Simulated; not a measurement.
## Re (P6_3/mmc, 2 atoms in the cell): energy less the reference against volume, fitted and tested on a withheld row

System: Re (P6_3/mmc, 2 atoms in the cell), 2 Re in the cell. From the study “Re (P6_3/mmc, 2 atoms in the cell): zone-centre modes under pressure”.

Method: DFT LDA, scalar-relativistic, plane waves, PAW; PAW set soft_1. Settings shared by all rows: cutoff 420 eV. Spin-orbit coupling is left out, which can matter for the heavy elements here. The PAW files were made for PBE; the program adapts parts of them to the functional of the run, but their partial waves stay those of PBE, an approximation that was not tested in this session. Only the zone centre was solved, so an instability at another wavevector cannot show here.

Each row is one cell with its response, relaxed at fixed volume as far as symmetry leaves anything free; energies are extrapolated to zero smearing, and E0 is that at rest; imaginary frequencies occur in the series; shape and atoms are relaxed in each cell where symmetry leaves them free; all runs use 18×18×12 k points and Methfessel-Paxton smearing of 0.2 eV.

Results; the value marked ? is withheld:

| volume (Å³/atom) | energy less the reference (meV/atom) |
| --- | --- |
| 12.898 | 219.0 |
| 13.184 | 134.8 |
| 13.471 | 73.0 |
| 13.757 | 31.2 |
| 14.044 | 7.5 |
| 14.187 | 1.8 |
| 14.331 | 0.0 |
| 14.617 | 7.0 |
| 14.904 | 27.1 |
| 15.19 | ? |

**Question.** Fit the rows given and predict the energy less the reference at volume = 15.19 Å³/atom.

**Law.** Energy against volume follows the Birch–Murnaghan form, which is a polynomial in the Eulerian strain: third order, a cubic in t = (V/14.187)^(−2/3) − 1. In symbols, E = c0 + c1 t + c2 t² + c3 t³, with energy less the reference in meV/atom.

**Fit.** Least squares on 9 rows gives c0 = 1.8278, c1 = 554.071, c2 = 41561.5 and c3 = 7747.95.

| volume (Å³/atom) | t | computed | fit | computed − fit |
| --- | --- | --- | --- | --- |
| 12.898 | 0.065562 | 219.0 | 218.99 | 0.01 |
| 13.184 | 0.050096 | 134.8 | 134.86 | -0.06 |
| 13.471 | 0.035127 | 73.0 | 72.91 | 0.09 |
| 13.757 | 0.020731 | 31.2 | 31.24 | -0.04 |
| 14.044 | 0.0067767 | 7.5 | 7.49 | 0.01 |
| 14.187 | 0 | 1.8 | 1.83 | -0.03 |
| 14.331 | -0.00671 | 0.0 | -0.02 | 0.02 |
| 14.617 | -0.019709 | 7.0 | 6.99 | 0.01 |
| 14.904 | -0.032335 | 27.1 | 27.10 | 0.00 |

The slope vanishes at t = -0.006678, so the minimum lies at V = 14.187 × (1 + t)^(−3/2) = 14.33 Å³/atom. There B = V d²E/dV² = (4/9)(1 + t)² (d²E/dt²) / V = 406 GPa.

**Prediction.** At volume = 15.19 Å³/atom, t = -0.044519, so the law predicts 58.85 meV/atom. The computed value is 58.8 meV/atom, within one unit of its last digit of the prediction. The row lies beyond the fitted rows, so this is an extrapolation. The miss is of the size of the rounding of the printed values.

Measured cost of this study's runs, whether or not they are used above (LDA, Re, 2 atoms, cutoff 420 eV), all on 4 threads of Arm Neoverse V1, shared host:

| run | k-mesh | runs | wall time |
| --- | --- | --- | --- |
| cell relaxation | 9×9×4 | 1 | 1.9 s |
| cell relaxation | 18×18×10 | 1 | 7 s |
| cell relaxation | 18×18×12 | 10 | 4 to 8.1 s each |
| DFPT phonons | 18×18×12 | 10 | 21 to 26 s each |

[Hosts, paths, dates, database ids (printed as entryN), source tags and the programs' standing remarks are cut or masked in the printed files.]
